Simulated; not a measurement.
## Preparing CaWO4 (I4_1/a) as a host crystal

Aim: the runs on the perfect crystal CaWO4 (I4_1/a) that a defect calculation needs first.

Method: plane-wave PAW DFT, PBEsol; single point of the host's primitive cell on a dense mesh, in the first sound run; inputs show where later runs differ.

This is a report of a sequence of runs, with most program output left out.

**1. Set-up**

It takes space group I4_1/a (No. 88, tetragonal). Conventional cell: a = 5.223 Å, b = 5.223 Å, c = 11.255 Å, α = 90.00°, β = 90.00°, γ = 90.00°. Ca has 8 O at 2.42 to 2.45 Å nearest. Nearest to W lie 4 O at 1.79 Å. O has 1 W at 1.79 Å and 2 Ca at 2.42 to 2.45 Å nearest. Farther neighbours and most contacts between anions are not listed.

**2. Primitive cell on a dense mesh**

A dense mesh gives the host's converged energy, against which the supercell's sampling is tested.

Contents of dense/input.yaml:

```yaml
crystal:
  lattice:
    - [-2.611520642, 2.611520642, 5.6274002673]
    - [2.611520642, -2.611520642, 5.6274002673]
    - [2.611520642, 2.611520642, -5.6274002673]
  atoms:
    - { symbol: Ca, position: [0.25, 0.75, 0.5] }
    - { symbol: Ca, position: [0.5, 0.5, 0.0] }
    - { symbol: W, position: [0.75, 0.25, 0.5] }
    - { symbol: W, position: [0.0, 0.0, 0.0] }
    - { symbol: O, position: [0.1547145591, 0.7573044927, 0.0859641972] }
    - { symbol: O, position: [0.6713402955, 0.0687503619, 0.9140358028] }
    - { symbol: O, position: [0.5952854409, 0.4926955073, 0.4140358028] }
    - { symbol: O, position: [0.0786597045, 0.1812496381, 0.5859641972] }
    - { symbol: O, position: [0.5073044927, 0.9213402955, 0.1025899336] }
    - { symbol: O, position: [0.8187503619, 0.4047145591, 0.8974100664] }
    - { symbol: O, position: [0.2426955073, 0.3286597045, 0.3974100664] }
    - { symbol: O, position: [0.9312496381, 0.8452854409, 0.6025899336] }
basis:
  ecutwfc: 420
  xc_grid: 2
hamiltonian:
  xc: pbesol
kpoints:
  mp_grid: { grid: [8, 8, 8] }
scf:
  occupations: { method: fermi_dirac, width: 0.01 }
  max_iter: 80
```

On the command line:

```
> dft run input.yaml --threads 4 --pin off --max-ram 7536MiB --backend cpu --events-out ev --progress --plain --runs-dir out
```

Elapsed: 6.3 s, on 4 threads of Arm Neoverse V2, shared host; peak memory 0.85 GiB; 24 s of CPU time.

**3. Self-consistent run**

This step: plane-wave PAW DFT, PBEsol; single point of the defect-free supercell, a test of its k-points.

System of this step: CaWO4 (I4_1/a). The cell holds 96 atoms: 16 Ca, 16 W and 64 O. Cell: a = 10.446 Å, b = 10.446 Å, c = 11.255 Å, α = 90.0°, β = 90.0°, γ = 90.0°.

Contents of pristine.sampling/input.yaml:

```yaml
crystal:
  lattice:
    - [10.446082568, 0.0, 0.0]
    - [0.0, 10.446082568, 0.0]
    - [0.0, 0.0, 11.2548005346]
  atoms:
    - { symbol: Ca, position: [0.0, 0.25, 0.75] }
    - { symbol: Ca, position: [0.25, 0.0, 0.25] }
    - { symbol: Ca, position: [0.0, 0.0, 0.5] }
    - { symbol: Ca, position: [0.25, 0.25, 0.0] }
    - { symbol: W, position: [0.0, 0.25, 0.25] }
    - { symbol: W, position: [0.25, 0.0, 0.75] }
    - { symbol: W, position: [0.0, 0.0, 0.0] }
    - { symbol: W, position: [0.25, 0.25, 0.5] }
    - { symbol: O, position: [0.1721385327, 0.3708435659, 0.4130274273] }
    - { symbol: O, position: [0.4221385327, 0.1208435659, 0.9130274273] }
    - { symbol: O, position: [0.0778614673, 0.3791564341, 0.9130274273] }
    - { symbol: O, position: [0.3278614673, 0.1291564341, 0.4130274273] }
    - { symbol: O, position: [0.0778614673, 0.1291564341, 0.3369725727] }
    - { symbol: O, position: [0.3278614673, 0.3791564341, 0.8369725727] }
    - { symbol: O, position: [0.1721385327, 0.1208435659, 0.8369725727] }
    - { symbol: O, position: [0.4221385327, 0.3708435659, 0.3369725727] }
    - { symbol: O, position: [0.1291564341, 0.4221385327, 0.6630274273] }
    - { symbol: O, position: [0.3791564341, 0.1721385327, 0.1630274273] }
    - { symbol: O, position: [0.1208435659, 0.3278614673, 0.1630274273] }
    - { symbol: O, position: [0.3708435659, 0.0778614673, 0.6630274273] }
    - { symbol: O, position: [0.1208435659, 0.0778614673, 0.0869725727] }
    - { symbol: O, position: [0.3708435659, 0.3278614673, 0.5869725727] }
    - { symbol: O, position: [0.1291564341, 0.1721385327, 0.5869725727] }
    - { symbol: O, position: [0.3791564341, 0.4221385327, 0.0869725727] }
    - { symbol: Ca, position: [0.0, 0.75, 0.75] }
    - { symbol: Ca, position: [0.25, 0.5, 0.25] }
    - { symbol: Ca, position: [0.0, 0.5, 0.5] }
    - { symbol: Ca, position: [0.25, 0.75, 0.0] }
    - { symbol: W, position: [0.0, 0.75, 0.25] }
    - { symbol: W, position: [0.25, 0.5, 0.75] }
[... 60 atom lines left out ...]
    - { symbol: O, position: [0.6208435659, 0.8278614673, 0.1630274273] }
    - { symbol: O, position: [0.8708435659, 0.5778614673, 0.6630274273] }
    - { symbol: O, position: [0.6208435659, 0.5778614673, 0.0869725727] }
    - { symbol: O, position: [0.8708435659, 0.8278614673, 0.5869725727] }
    - { symbol: O, position: [0.6291564341, 0.6721385327, 0.5869725727] }
    - { symbol: O, position: [0.8791564341, 0.9221385327, 0.0869725727] }
basis:
  ecutwfc: 420
  xc_grid: 2
hamiltonian:
  xc: pbesol
kpoints:
  mp_grid: { grid: [1, 1, 1] }
scf:
  occupations: { method: fermi_dirac, width: 0.01 }
  max_iter: 80
```

The job ended after 10 s (4 threads; peak memory 1.8 GiB; 39 s of CPU time).

Numbers from this step:

```yaml
energy_over_dense_mesh: 5.31e-4 eV/atom
```

**4. Defect free supercell relaxed from its symmetric sites**

This cell, the one that will hold the defects, is built from the relaxed host. Its coarser k-points can move the atoms a little, so it is relaxed from the symmetric sites, as the reference for the test of stability.

This step: plane-wave PAW DFT, PBEsol; relaxation of the defect-free supercell from its symmetric sites.

pristine.symmetric/input.yaml, as its differences from pristine.sampling/input.yaml of step 3:

```diff
@@ -53 +53,12 @@
   max_iter: 80
+output:
+  forces: true
+relax:
+  f_tol: 0.01
+  max_steps: 60
+  escape_saddle: false
+checkpoint:
+  write: "../pristine.symmetric.run"
+  compress: false
+  write_wavefunctions: false
+  write_every: 100000
```

Wall time 18 s (4 threads); peak memory 1.8 GiB.

No atom moved by 0.005 Å in the relaxation.

**5. Defect free supercell relaxed from displaced atoms**

This step: plane-wave PAW DFT, PBEsol; relaxation of the defect-free supercell from random displacements, a test of the host's stability.

pristine.rattled/input.yaml, as its differences from pristine.symmetric/input.yaml of step 4:

```diff
@@ -57,6 +57,6 @@
   f_tol: 0.01
-  max_steps: 60
-  escape_saddle: false
+  max_steps: 120
+  random_displacement: { amplitude: 0.08, seed: 57 }
 checkpoint:
-  write: "../pristine.symmetric.run"
+  write: "../pristine.rattled.run"
   compress: false
```

It took 64 s on 4 threads; peak memory 1.8 GiB.

Relaxation path:

```csv
step,energy less that of the first step (eV),largest force component (eV/Å)
1,0.0000,8.2864
2,-5.6490,1.1810
3,-6.5985,0.0523
4,-6.5985,0.0522
5,-6.6056,0.0033
6,-6.6056,0.0033
```

The relaxation ends 69 meV an atom lower than the displaced start, with a largest force component of 0.0033 eV/Å.

**6. Results**

```
supercell relaxed in its symmetry less the displaced and relaxed one : 0.000 eV
energy an atom at the zone centre alone less that on the dense mesh  : 0.001 eV
```

In words: Step 5: The energy fell by 6.606 eV from the randomly displaced start; the atoms end within 0.005 Å of the sites as typed, once the mean shift is taken out. The displaced cell ends within 0.01 eV of the symmetric one relaxed in its symmetry, so no lower structure shows in this supercell. All at zero temperature.

[Logs are printed without paths, hosts, clocks, repeated set-up lines and the standing remarks that a program may print on its own settings, such as how far it seeks lower states.]

[Hosts, paths, dates, database ids (printed as entryN), source tags and the programs' standing remarks are cut or masked in the printed files.]

[Runs of the host that timed out are not shown.]

[For some hosts the program warned that the k-mesh of the response run may be too coarse for force constants and the static dielectric constant; such warnings are not always shown.]
